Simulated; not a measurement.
Some values are withheld and marked by numbers in brackets.

```xyz
6
Lattice="2.725 0.000 0.000 -3.634 2.569 0.000 0.000 0.000 24.126" Properties=species:S:1:pos:R:3 subject="Bands by layer and vacuum level of the (110) face of bcc Mo (6-atom slab)" method="DFT, PBEsol, plane-wave PAW, scalar-relativistic; PAW set soft_1" program="unnamed code" settings_of_one_run="cutoff 420 eV, 24×24×1 k-mesh, Fermi-Dirac occupations, smearing width 0.05 eV, photon energies (21.2, 100, 1486.7, 5414.7) eV, gaussian fwhm 0.45 eV, lorentzian fwhm at zero 0.05 eV, lorentzian slope 0.05 eV per eV, sample temperature 300 K, light linear, emission gaussian fwhm 0.2 eV, DOS method Gaussian, spectral half width 0.15 eV, supercell matrix ([1, 0, 0], [0, 1, 0], [0, 0, 1]), paw, PAW set soft 1" cost="2 runs, 94 s in all on 4 threads of Arm Neoverse V1, shared host (the runs of this entry)" notes="The program’s warnings: xc potential rough in thin density." work_function="[1]" states_held_at_the_top="-1.24 eV at Γ (49 % on each face)" mo_4d_centre_of_the_filled_part_above_minus_10_ev_from_the_plotted_curve_layer_3="-2.91 eV" mo_4d_centre_of_the_filled_part_above_minus_10_ev_from_the_plotted_curve_middle="-2.91 eV" mo_4d_centre_of_the_filled_part_above_minus_10_ev_from_the_plotted_curve_layer_1="-2.36 eV"
Mo   -0.908    2.569   17.480
Mo    0.908    1.285   15.387
Mo   -0.908    2.569   13.175
Mo    0.908    1.285   10.950
Mo   -0.908    2.569    8.739
Mo    0.908    1.285    6.646
```

Q: Give the missing entries.

[1] work function (Mo): 4.64 eV. The Fermi level of the (110) face of bcc Mo (6-atom slab) lies 4.64 eV below the vacuum.

[Logs are printed without paths, hosts, clocks, repeated set-up lines and the standing remarks that a program may print on its own settings, such as how far it seeks lower states.]

[Hosts, paths, dates, database ids (printed as entryN), source tags and the programs' standing remarks are cut or masked in the printed files.]

[Maps of the electrostatic potential energy from the program leave out the sawtooth potential of an applied field or a dipole correction, so their vacuum need not be flat; work functions include it.]
